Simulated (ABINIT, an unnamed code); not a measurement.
## Quasiparticle gap of LiCl (P6_3mc) in ABINIT

Wanted: ground state, empty states, screening and self-energy for LiCl (P6_3mc).

Calculated with ABINIT 10.8.3; LDA and many-body steps on it, plane waves.

## Step 1: The structure

It takes space group P6_3mc (No. 186, hexagonal). The conventional cell has a = 3.925 Å, b = 3.925 Å, c = 6.357 Å, α = 90.00°, β = 90.00°, γ = 120.00°. Nearest to Li lie 4 Cl at 2.40 Å. Nearest to Cl lie 4 Li at 2.40 Å. Farther neighbours and most contacts between anions are not listed.

The cell and positions are those that the Materials Project relaxed with its own functionals (PBE, PBE+U or r2SCAN), kept fixed. This is not the form that LiCl usually takes at ambient conditions.

## Step 2: Ground state

This step: ABINIT 10.8.3; DFT, LDA, plane waves, norm-conserving pseudopotentials.

The ground-state density comes first.

Input file run.abi:

```
acell 3*1.0 Angstrom
rprim 
  3.924882208329 0.000000000018 0.000000000000
  -1.962441104180 3.399047699266 0.000000000000
  0.000000000000 0.000000000000 6.357161000000
ntypat 2
znucl 3 17
natom 4
typat 1 1 2 2
xred 
  0.666666666667 0.333333333333 0.876017000000
  0.333333333333 0.666666666667 0.376017000000
  0.666666666667 0.333333333333 0.498984000000
  0.333333333333 0.666666666667 0.998984000000
pp_dirpath "pseudos"
pseudos "Li.upf, Cl.upf"
ecut 33
ngkpt 6 6 4
nshiftk 1
shiftk 0 0 0
kptopt 1
chksymbreak 0
nband 16
occopt 1
tolvrs 1e-10
nstep 60
prtwf 0
optforces 0
optstress 0
indata_prefix "in"
outdata_prefix "out"
tmpdata_prefix "tmp"
```

On the command line:

```
OMP_NUM_THREADS=1 mpirun -n 4 abinit run.abi > log
```

Numbers of over 12 decimals in the logs are rounded to 6 here.

The log of the run:

```text
.Version 10.8.3 of ABINIT. v10.8.2 released Aug 2026.

 Symmetries : space group P6_3 m c (#186); Bravais hP (primitive hexag.)
================================================================================
 Values of the parameters that define the memory need of the present run
     intxc =       0    ionmov =       0      iscf =       7    lmnmax =       6
     lnmax =       6     mgfft =      64  mpssoang =       3    mqgrid =    3107
     natom =       4  nloc_mem =       1    nspden =       1   nspinor =       1
    nsppol =       1      nsym =      12    n1xccc =    2501    ntypat =       2
    occopt =       1   xclevel =       1
-    mband =          16        mffmem =           1         mkmem =           6
       mpw =        5208          nfft =      102400          nkpt =          21
================================================================================
  Rough estimation (10% accuracy) of disk space for files :
================================================================================

--------------------------------------------------------------------------------
------------- Echo of variables that govern the present computation ------------
--------------------------------------------------------------------------------
 -outvars: echo values of preprocessed input variables --------
            acell      1.8897261259E+00  1.8897261259E+00  1.8897261259E+00 Bohr

      chksymbreak           0
             ecut      3.30000000E+01 Hartree
-          fftalg         312

              ixc       -1012
              kpt      0.00000000E+00  0.00000000E+00  0.00000000E+00
                       1.66666667E-01  0.00000000E+00  0.00000000E+00
                       3.33333333E-01  0.00000000E+00  0.00000000E+00
                       5.00000000E-01  0.00000000E+00  0.00000000E+00
                       1.66666667E-01  1.66666667E-01  0.00000000E+00
                       3.33333333E-01  1.66666667E-01  0.00000000E+00
                       3.33333333E-01  3.33333333E-01  0.00000000E+00
                       0.00000000E+00  0.00000000E+00  2.50000000E-01
                       1.66666667E-01  0.00000000E+00  2.50000000E-01
   [... 10 further rows ...]
                       3.33333333E-01  1.66666667E-01  5.00000000E-01
                       3.33333333E-01  3.33333333E-01  5.00000000E-01
         kptrlatt        6    0    0      0    6    0      0    0    4
          kptrlen      4.45017147E+01
P           mkmem           6
            natom           4
            nband          16
            ngfft          40      40      64
             nkpt          21
            nstep          60
             nsym          12
           ntypat           2
              occ      2.000000  2.000000  2.000000  2.000000  2.000000  2.000000
                       2.000000  2.000000  2.000000  2.000000  0.000000  0.000000
                       0.000000  0.000000  0.000000  0.000000
        optforces           0
        optstress           0
            prtwf           0
            rprim      3.9248822083E+00  1.8000000000E-11  0.0000000000E+00
[...]
spgroup         186

           tolvrs      1.00000000E-10

             xred      6.6666666667E-01  3.3333333333E-01  8.7601700000E-01
[...]
znucl        3.00000   17.00000

================================================================================

 chkinp: Checking input parameters for consistency.

================================================================================
== DATASET  1 ==================================================================
-   mpi_nproc: 4, omp_nthreads: 1 (-1 if OMP is not activated)

--- !DatasetInfo
iteration_state: {dtset: 1, }
dimensions: {natom: 4, nkpt: 21, mband: 16, nsppol: 1, nspinor: 1, nspden: 1, mpw: 5208, }
cutoff_energies: {ecut:  33.0, pawecutdg:  -1.0, }
electrons: {nelect:   2.00000000E+01, charge:   0.00000000E+00, occopt:   1.00000000E+00, tsmear:   1.00000000E-02, }

 Real(R)+Recip(G) space primitive vectors, cartesian coordinates (Bohr,Bohr^-1):
 R(1)=  7.4169525  0.0000000  0.0000000  G(1)=  0.1348263  0.0778420  0.0000000
 R(2)= -3.7084762  6.4232692  0.0000000  G(2)=  0.0000000  0.1556840  0.0000000
 R(3)=  0.0000000  0.0000000 12.0132932  G(3)=  0.0000000  0.0000000  0.0832411
 Unit cell volume ucvol=  5.7232629E+02 bohr^3
 Angles (23,13,12)=  9.00000000E+01  9.00000000E+01  1.20000000E+02 degrees

 getcut: wavevector=  0.0000  0.0000  0.0000  ngfft=  40  40  64
         ecut(hartree)=     33.000   => boxcut(ratio)=   2.06014

--- Pseudopotential description ------------------------------------------------
- Li Generated using ONCVPSP code by D. R. Hamann
-  3.00000   3.00000  180309                  znucl, zion, pspdat
12 -1012 1 -1 1944                            pspcod,pspxc,lmax,lloc,mmax
     nproj     2     2     0
  pspatm : epsatm=    2.61415252
         --- l  ekb(1:nproj) -->
[...]
pspatm: atomic psp has been read  and splines computed

- Cl Generated using ONCVPSP code by D. R. Hamann
- 17.00000   7.00000  180309                  znucl, zion, pspdat
12 -1012 2 -1 1016                            pspcod,pspxc,lmax,lloc,mmax
     nproj     2     2     2
  pspatm : epsatm=    8.88507506
         --- l  ekb(1:nproj) -->
[...]
pspatm: atomic psp has been read  and splines computed

   4.59969103E+02                                ecore*ucvol(ha*bohr**3)
--------------------------------------------------------------------------------

_setup2: Arith. and geom. avg. npw (full set) are    5183.743    5183.733

================================================================================

--- !BeginCycle
iteration_state: {dtset: 1, }
solver: {iscf: 7, nstep: 60, nline: 4, wfoptalg: 0, }
tolerances: {tolvrs: 1.00E-10, }

     iter   Etot(hartree)      deltaE(h)  residm     vres2
 ETOT  1  -47.264621082503    -4.726E+01 5.657E-02 5.177E+01
 ETOT  2  -47.299054927920    -3.443E-02 2.914E-03 6.857E+00
 ETOT  3  -47.300690669520    -1.636E-03 3.769E-03 6.489E-02
 ETOT  4  -47.300698490304    -7.821E-06 1.438E-03 2.985E-03
 ETOT  5  -47.300698668403    -1.781E-07 3.349E-04 2.811E-04
 ETOT  6  -47.300698679549    -1.115E-08 7.955E-04 1.054E-05
 ETOT  7  -47.300698680317    -7.687E-10 1.348E-04 7.322E-07
 ETOT  8  -47.300698680391    -7.339E-11 2.483E-04 3.344E-08
 ETOT  9  -47.300698680394    -3.539E-12 1.370E-04 7.624E-10
 ETOT 10  -47.300698680395    -3.197E-13 1.486E-04 1.883E-11

 At SCF step   10       vres2   =  1.88E-11 < tolvrs=  1.00E-10 =>converged.

--- !ResultsGS
iteration_state: {dtset: 1, }
comment   : Summary of ground state results
lattice_vectors:
- [  7.4169525,   0.0000000,   0.0000000, ]
- [ -3.7084762,   6.4232692,   0.0000000, ]
- [  0.0000000,   0.0000000,  12.0132932, ]
lattice_lengths: [   7.41695,    7.41695,   12.01329, ]
lattice_angles: [ 90.000,  90.000, 120.000, ] # degrees, (23, 13, 12)
lattice_volume:   5.7232629E+02
convergence: {deltae: -3.197E-13, res2:  1.883E-11, residm:  1.486E-04, diffor:  0.000E+00, }
etotal    :  -4.73006987E+01
entropy   :   0.00000000E+00
fermie    :  -6.57742640E-02
cartesian_stress_tensor: null
pressure_GPa: null
xred      :
- [  6.6667E-01,   3.3333E-01,   8.7602E-01, Li]
- [  3.3333E-01,   6.6667E-01,   3.7602E-01, Li]
- [  6.6667E-01,   3.3333E-01,   4.9898E-01, Cl]
- [  3.3333E-01,   6.6667E-01,   9.9898E-01, Cl]
cartesian_forces: null
force_length_stats: {min: null, max: null, mean: null, }

 Integrated electronic density in atomic spheres:
 ------------------------------------------------
 Atom  Sphere_radius  Integrated_density
[...]
4        2.00000          5.07024753
================================================================================

 ----iterations are completed or convergence reached----

 Mean square residual over all n,k,spin=   15.124E-07; max=  14.856E-05
 reduced coordinates (array xred) for    4 atoms
       0.666666666667      0.333333333333      0.876017000000
       0.333333333333      0.666666666667      0.376017000000
       0.666666666667      0.333333333333      0.498984000000
       0.333333333333      0.666666666667      0.998984000000
 rms dE/dt=  0.0000E+00; max dE/dt=  0.0000E+00; dE/dt below (all hartree)
    1       0.000000000000      0.000000000000      0.000000000000
    2       0.000000000000      0.000000000000      0.000000000000
    3       0.000000000000      0.000000000000      0.000000000000
    4       0.000000000000      0.000000000000      0.000000000000

 cartesian coordinates (angstrom) at end:
    1      1.962441     1.133016     5.568981
    2     -1.033e-11     2.266032     2.390401
    3      1.962441     1.133016     3.172122
    4     -1.033e-11     2.266032     6.350702
 length scales=  1.889726125908  1.889726125908  1.889726125908 bohr
              =  1.000000000000  1.000000000000  1.000000000000 angstroms
 prteigrs : about to open file out_EIG
 Fermi (or HOMO) energy (hartree) =  -0.06577   Average Vxc (hartree)=  -0.29897
 Eigenvalues (hartree) for nkpt=  21  k points:
 kpt#   1, nband= 16, wtk=  0.00694, kpt=  0.0000  0.0000  0.0000 (reduced coord)
  -1.60525   -1.60517   -0.52930   -0.51867   -0.14075   -0.07797   -0.07797   -0.06645
  -0.06645   -0.06577    0.13700    0.22101    0.28893    0.28893    0.30149    0.31927
 prteigrs : prtvol=0 or 1, do not print more k-points.

--- !EnergyTerms
iteration_state     : {dtset: 1, }
comment             : Components of total free energy in Hartree
kinetic             :  2.13906625584693E+01
hartree             :  9.77838395597877E+00
xc                  : -1.21388101756285E+01
Ewald energy        : -2.86065641745288E+01
psp_core            :  8.03683331992631E-01
local_psp           : -3.40772882473531E+01
non_local_psp       : -4.45076592932493E+00
total_energy        : -4.73006986803946E+01
total_energy_eV     : -1.28711758149698E+03
band_energy         : -9.68220327729762E+00

== END DATASET(S) ==============================================================
================================================================================

 -outvars: echo values of variables after computation  --------
           etotal     -4.7300698680E+01
            nband          16
             nkpt          21
          spgroup         186
 [... the other variables as echoed above ...]

 Calculation completed.
```

Elapsed: 18 s, on 4 MPI ranks of Arm Neoverse V1, shared host; peak memory 0.41 GiB.

This step gave:

* total energy: -1287.1176 eV
* gap: 5.518 eV
* k of the valence top: 0, 0, 0
* k of the conduction bottom: 0, 0, 0
* least direct gap: 5.518 eV

The gap is direct, at Γ.

(Continued in part 2 of 3.)

[Paths, hosts, dates, memory and timing lines, banners, echoed tables and standing remarks are left out of the program output.]

[Logs are printed without paths, hosts, clocks, repeated set-up lines and the standing remarks that a program may print on its own settings, such as how far it seeks lower states.]

[Runs of the session that timed out or met a known fault of the program may be left out.]

[Hosts, paths, dates, database ids (printed as entryN), source tags and the programs' standing remarks are cut or masked in the printed files.]

[G0W0 gaps are taken among the corrected bands and points alone; a level outside them can change the order at an edge.]

[Where the unnamed code stands beside ABINIT at settings called matched, ABINIT's density can come from a denser mesh and the files from another edition; pairs whose starting gaps differed by over 0.03 eV were left out, so agreement reads better than it is.]
